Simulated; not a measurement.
**Charge state 0 of V_K in KZnF3 (Pm-3m)**

One charge state (0) of a vacancy in KZnF3 (Pm-3m), run in a cell of 40 host atoms with 1 K taken out.

Calculated with an electronic-structure code; plane-wave PAW DFT, PBEsol; relaxation and single points of a defect supercell.

This is a report of a sequence of runs, with most program output left out.

## Step 1: Set-up

The cell holds 39 atoms: 7 K, 8 Zn and 24 F. Its edges and angles: a = 8.104 Å, b = 8.104 Å, c = 8.104 Å, α = 90.0°, β = 90.0°, γ = 90.0°. It derives from KZnF3 (space group Pm-3m). Nearest the centre at fractional (0.500, 0.500, 0.500): F14 at 2.87 Å, F10 at 2.87 Å, F19 at 2.87 Å, F30 at 2.87 Å, F28 at 2.87 Å, F23 at 2.87 Å, F20 at 2.87 Å, F33 at 2.87 Å.

As a file:

```xyz
39
Lattice="8.1038 0.0000 0.0000 0.0000 8.1038 0.0000 0.0000 0.0000 8.1038" Properties=species:S:1:pos:R:3 pbc="T T T"
K     0.0000    0.0000    0.0000
Zn    2.0260    2.0260    2.0260
F     0.0000    2.0260    2.0260
F     2.0260    0.0000    2.0260
F     2.0260    2.0260    0.0000
K     0.0000    0.0000    4.0519
Zn    2.0260    2.0260    6.0779
F     0.0000    2.0260    6.0779
F     2.0260    0.0000    6.0779
F     2.0260    2.0260    4.0519
K     0.0000    4.0519    0.0000
Zn    2.0260    6.0779    2.0260
F     0.0000    6.0779    2.0260
F     2.0260    4.0519    2.0260
F     2.0260    6.0779    0.0000
K     0.0000    4.0519    4.0519
Zn    2.0260    6.0779    6.0779
F     0.0000    6.0779    6.0779
F     2.0260    4.0519    6.0779
F     2.0260    6.0779    4.0519
K     4.0519    0.0000    0.0000
Zn    6.0779    2.0260    2.0260
F     4.0519    2.0260    2.0260
F     6.0779    0.0000    2.0260
F     6.0779    2.0260    0.0000
K     4.0519    0.0000    4.0519
Zn    6.0779    2.0260    6.0779
F     4.0519    2.0260    6.0779
F     6.0779    0.0000    6.0779
F     6.0779    2.0260    4.0519
K     4.0519    4.0519    0.0000
Zn    6.0779    6.0779    2.0260
F     4.0519    6.0779    2.0260
F     6.0779    4.0519    2.0260
F     6.0779    6.0779    0.0000
Zn    6.0779    6.0779    6.0779
F     4.0519    6.0779    6.0779
F     6.0779    4.0519    6.0779
F     6.0779    6.0779    4.0519
```

Known beforehand: the electronic dielectric constant, 2.43, and the static one, 9.94, computed on the host (DFPT, PBEsol).

The cell's shortest repeat is 8.1 Å.

The total moment is held at 1 μB.

## Step 2: Geometry, PBEsol

Each atom starts 0.05 Å or so off its site in a random direction: a symmetric start keeps its symmetry, and would miss off-centre moves and Jahn–Teller distortions. Forces are taken at the zone centre alone. The electron count is odd, so at least one spin is unpaired; this run locks the moment at 1 μB.

q0_M1.relax/input.yaml

```yaml
crystal:
  lattice:
    - [4.0519145, 0.0, 0.0]
    - [0.0, 4.0519145, 0.0]
    - [0.0, 0.0, 4.0519145]
  atoms:
    - { symbol: K, position: [0.0, 0.0, 0.0] }
    - { symbol: Zn, position: [0.5, 0.5, 0.5] }
    - { symbol: F, position: [0.0, 0.5, 0.5] }
    - { symbol: F, position: [0.5, 0.0, 0.5] }
    - { symbol: F, position: [0.5, 0.5, 0.0] }
  supercell: [2, 2, 2]
  defects: [{ vacancy: 35 }]
basis:
  ecutwfc: 420
  xc_grid: 2
hamiltonian:
  xc: pbesol
kpoints:
  mp_grid: { grid: [1, 1, 1] }
magnetization:
  spin_polarized: true
  initial_magnetization: 1
  spin_locking: { lock_magnetization: hard }
scf:
  occupations: { method: fixed }
  max_iter: 60
output:
  forces: true
  charged_corrections: { epsilon: 2.43, static_epsilon: 9.94 }
relax:
  f_tol: 0.02
  max_steps: 80
  random_displacement: { amplitude: 0.05, seed: 5016 }
checkpoint:
  write: "../q0_M1.relax.run"
  compress: false
  write_wavefunctions: true
  write_every: 100000
```

Launch:

```
$ dft run input.yaml --threads 2 --pin off --max-ram 3768MiB --backend cpu --events-out ev --progress --plain --runs-dir out
```

Elapsed: 39 s, on 2 threads of Arm Neoverse V2, shared host; peak memory 0.85 GiB.

Residual by cycle:

cycle, log10 residual and a bar from the least value:
```
        1        2.1 ##############################
        6        0.1 ##########
       12       -0.3 #######
       17       -0.3 #######
       22       -0.2 ########
       28       -0.3 #######
       33       -0.3 #######
       39       -0.3 #######
       44       -1.0 
       49       -0.4 ######
       55       -0.5 #####
       60       -0.1 #########
```

After 60 cycles the residual stands at 0.87, against 0.57 at cycle 31 and a least value of 0.096. The cap of 60 cycles in the input ended the loop.

The program's message: “Error: did not converge after 60 iterations: dr2 = 8.70e-1 (threshold 1.00e-5), under the density mixer `msr1`, which `scf.mixing.algorithm: auto` chose by the deck's other keys (a typed `msr1` with ` …”

## Step 3: Relaxing the atoms

Random displacements of about 0.05 Å break the site symmetry at the start, so that the relaxation can reach a distorted minimum if there is one. Forces are taken at the zone centre alone. The electron count is odd, so at least one spin is unpaired; this run locks the moment at 1 μB.

Run again with a Fermi–Dirac width of 0.01 eV in place of fixed occupations.

q0_M1.relax_smeared/input.yaml, as its differences from q0_M1.relax/input.yaml of step 2:

```diff
@@ -25,3 +25,3 @@
 scf:
-  occupations: { method: fixed }
+  occupations: { method: fermi_dirac, width: 0.01 }
   max_iter: 60
@@ -35,3 +35,3 @@
 checkpoint:
-  write: "../q0_M1.relax.run"
+  write: "../q0_M1.relax_smeared.run"
   compress: false
```

It took 83 s on 2 threads; peak memory 0.96 GiB; 2.7 min of CPU time.

Step by step:

```tsv
step	energy less that of the first step (eV)	largest force component (eV/Å)
1	0.0000	0.7283
2	-0.2664	0.4149
3	-0.3786	0.0080
4	-0.3786	0.0081
```

The atoms that moved most (Å, from the sites as typed, ahead of the random displacement, the mean shift of all atoms taken out):

```tsv
atom	dx	dy	dz	length
F20	-0.069	0.063	0.001	0.093
F39	0.069	0.060	-0.001	0.092
F34	0.063	-0.001	-0.063	0.089
F38	0.065	0.000	0.060	0.089
F10	-0.064	-0.061	0.001	0.088
F28	-0.001	-0.062	0.062	0.088
F19	-0.064	-0.001	0.060	0.088
F14	-0.061	0.001	-0.057	0.084
```

Final coordinates:

```xyz
39
Lattice="8.1038 0.0000 0.0000 0.0000 8.1038 0.0000 0.0000 0.0000 8.1038" Properties=species:S:1:pos:R:3 pbc="T T T"
K     0.0042   -0.0065    0.0010
Zn    2.0494    2.0402    2.0515
F     0.0028    2.0088    2.0207
F     2.0255   -0.0070    2.0229
F     2.0225    2.0131    0.0060
K    -0.0006   -0.0043    4.0583
Zn    2.0488    2.0390    6.0614
F     0.0023    2.0082    6.0901
F     2.0229   -0.0066    6.0908
F     1.9653    1.9585    4.0562
K     0.0040    4.0449    0.0026
Zn    2.0491    6.0514    2.0501
F     0.0029    6.0802    2.0119
F     1.9676    4.0465    1.9725
F     2.0311    6.0770    0.0019
K     0.0018    4.0456    4.0550
Zn    2.0498    6.0500    6.0601
F     0.0034    6.0816    6.0947
F     1.9649    4.0443    6.1414
F     1.9599    6.1343    4.0562
K     4.0540   -0.0082    0.0027
Zn    6.0597    2.0396    2.0495
F     4.0545    1.9612    1.9728
F     6.0875   -0.0063    2.0224
F     6.0860    2.0133    0.0042
K     4.0575   -0.0073    4.0556
Zn    6.0593    2.0404    6.0608
F     4.0543    1.9572    6.1435
F     6.0869   -0.0064    6.0889
F     6.1405    1.9611    4.0555
K     4.0547    4.0458    0.0040
Zn    6.0604    6.0505    2.0488
F     4.0555    6.1315    1.9749
F     6.1438    4.0449    1.9667
F     6.0803    6.0772    0.0017
Zn    6.0608    6.0509    6.0598
F     4.0552    6.1326    6.1322
F     6.1458    4.0456    6.1415
F     6.1503    6.1317    4.0546
```

The largest force component ends at 0.0081 eV/Å, within the tolerance of 0.02 eV/Å. The energy fell by 0.38 eV, counted from the randomly displaced start.

The atoms nearest to the centre after the run:

```tsv
atom	distance (Å)
F33	2.939
F37	2.942
F14	2.944
F23	2.949
F20	2.952
F19	2.953
F34	2.954
F39	2.954
F30	2.955
F10	2.956
F38	2.958
F28	2.960
```

## Step 4: Single point

The relaxed structure is kept and the sampling changed to a 2×2×2 shifted mesh. This run also reports how far each state near the gap is spread, and the spin density at the nuclei.

The sampling is now a 2×2×2 shifted mesh.

q0_M1.point/input.yaml

```yaml
crystal:
  checkpoint: "../q0_M1.relax_smeared.run"
  host: checkpoint
basis:
  ecutwfc: 420
  xc_grid: 2
hamiltonian:
  xc: pbesol
kpoints:
  mp_grid: { grid: [2, 2, 2], shift: [0.5, 0.5, 0.5] }
magnetization:
  spin_polarized: true
  initial_magnetization: 1
  spin_locking: { lock_magnetization: hard }
scf:
  occupations: { method: fermi_dirac, width: 0.01 }
  max_iter: 60
output:
  forces: true
  eigenvalues: true
  charged_corrections:
    epsilon: 2.43
    static_epsilon: 9.94
    defect_position: [0.5, 0.5, 0.5]
  eigenstates: { localisation: true }
  populations: true
  efg: {}
checkpoint:
  read: "../q0_M1.relax_smeared.run"
  write: "../q0_M1.point.run"
  compress: false
  write_wavefunctions: false
  write_every: 100000
```

It took 2.5 min on 2 threads; peak memory 1.7 GiB; 5 min of CPU time.

Under PBEsol at a 2×2×2 shifted mesh the largest force component on this structure is 0.02 eV/Å.

From eigenstates.tsv, first k-point; energies on the run's zero. The participation number counts the atoms that a state is spread over, of 39; bands count from 0.

```tsv
spin	band	energy (eV)	occupation	participation	largest share on	share
down	158	2.184	1.00	24.4	Zn17	0.06
down	159	2.930	0.98	25.6	Zn22	0.05
down	160	2.931	0.98	25.6	Zn12	0.05
down	161	2.945	0.91	18.2	Zn22	0.07
down	162	2.965	0.57	21.1	Zn2	0.08
down	163	2.965	0.57	21.1	Zn36	0.08
down	164	8.014	0.00	30.1	Zn2	0.05
down	165	9.619	0.00	20.6	Zn12	0.09
down	166	9.622	0.00	21.1	Zn17	0.11
down	167	9.648	0.00	18.8	Zn2	0.13
down	168	10.733	0.00	20.0	Zn2	0.12
up	158	2.108	1.00	24.6	Zn17	0.06
up	159	2.836	1.00	27.6	Zn27	0.05
up	160	2.837	1.00	27.6	Zn12	0.05
up	161	2.852	1.00	18.3	Zn27	0.07
up	162	2.871	1.00	19.6	Zn36	0.08
up	163	2.871	1.00	19.5	Zn36	0.08
up	164	8.002	0.00	30.1	Zn2	0.05
up	165	9.595	0.00	20.4	Zn12	0.09
up	166	9.599	0.00	21.0	Zn17	0.12
up	167	9.625	0.00	18.7	Zn2	0.13
up	168	10.706	0.00	19.9	Zn2	0.12
```

Valence electrons by atom (Löwdin), nearest atoms first, with the excess over far atoms of the same element, which can also hold differences between inequivalent host sites (the log counts sites from 0):

```tsv
atom	distance from the centre (Å)	electrons	excess
F33	2.94	7.701	0.001
F37	2.94	7.701	0.001
F14	2.94	7.701	0.001
F23	2.95	7.701	0.001
F20	2.95	7.701	0.001
F19	2.95	7.701	0.001
F34	2.95	7.701	0.001
F39	2.95	7.701	0.002
```

The largest moments in the atoms' spheres: Zn22 0.05, Zn2 0.05, Zn17 0.05, Zn12 0.05, Zn36 0.05, Zn32 0.05 μB.

Isotropic hyperfine couplings from the contact spin densities (Fermi contact term with core polarisation, no dipolar part), the largest:

```tsv
atom	isotope	distance from the centre (Å)	contact spin density (e/Å³)	A (MHz)
Zn2	67Zn	3.47	-0.275	-11.4
Zn22	67Zn	3.48	-0.274	-11.4
Zn12	67Zn	3.47	-0.273	-11.3
Zn17	67Zn	3.47	-0.273	-11.3
Zn32	67Zn	3.47	-0.272	-11.3
Zn36	67Zn	3.47	-0.272	-11.3
Zn7	67Zn	3.48	-0.272	-11.3
Zn27	67Zn	3.48	-0.271	-11.3
F23	19F	2.95	0.0117	7.3
F37	19F	2.94	0.0116	7.2
```

From the caveats of place-levels on the PBEsol run of this state at a 2×2×2 shifted mesh, each cut to its opening words:

- charge 0 (1 μB): a band-filling correction moves a carrier to the host's band edge, which changes its energy by -0.290 eV
- charge 0 (1 μB): its alignment with the host at atomic sites is doubtful: the mean over the far sites moves by -0.1336 eV from their farther parts to their nearer, more than [...]

## Step 5: Summary of results

```
charge                                                                 : 0
total moment                                                           : 1.00 μB, locked in the input
energy gained in the first finished relaxation of this state as set up : 0.38 eV, from the randomly displaced start
largest displacement from the ideal sites                              : 0.09 Å
atoms nearest to the centre                                            : F 2.94, F 2.94, F 2.94, F 2.95, F 2.95, F 2.95, F 2.95, F 2.95, F 2.96, F 2.96, F 2.96, F 2.96 Å
states at the filling edge                                             : filled in part
largest moment in an atom's sphere                                     : 0.05 μB on Zn22; 7 others come within a tenth of that
```

In words: At charge 0 the cell relaxes by 0.38 eV from its start (a figure that depends in part on that start) in its first finished relaxation; after the last one (PBEsol) atoms stand up to 0.09 Å from the ideal sites. place-levels (PBEsol) holds charge 0 at 1 μB, and puts (+1/0) at 0.00 eV (with band filling) and (0/−1) at 0.00 eV (with band filling) above the valence top, with a gap of 3.71 eV. The energy fell by 0.379 eV from the randomly displaced start; against the sites as typed, F20 ends farthest off, by 0.09 Å, once the mean shift is taken out. Under PBEsol at a 2×2×2 shifted mesh, some levels at the filling edge are filled in part, under a smearing of 0.01 eV. Under PBEsol at a 2×2×2 shifted mesh, the place-levels run that reads this state adds a band-filling term of -0.29 eV, which it does where it finds carriers beyond a band edge of the host. Under PBEsol the spin or a carrier reads as spread out; as far as it is, those hyperfine couplings shrink as the cell grows and aren't those of a centre alone. Fixed occupations did not converge here, and a width of 0.01 eV did. Keep in mind: the images are only 8.1 Å apart; PBEsol makes the gap too small and tends to spread out bound carriers.

[Logs are printed without paths, hosts, clocks, repeated set-up lines and the standing remarks that a program may print on its own settings, such as how far it seeks lower states.]

[Hosts, paths, dates, database ids (printed as entryN), source tags and the programs' standing remarks are cut or masked in the printed files.]

[A defect's name tells the site on which it was built; relaxed atoms can leave that site.]

[For some hosts the program warned that the k-mesh of the response run may be too coarse for force constants and the static dielectric constant; such warnings are not shown here.]
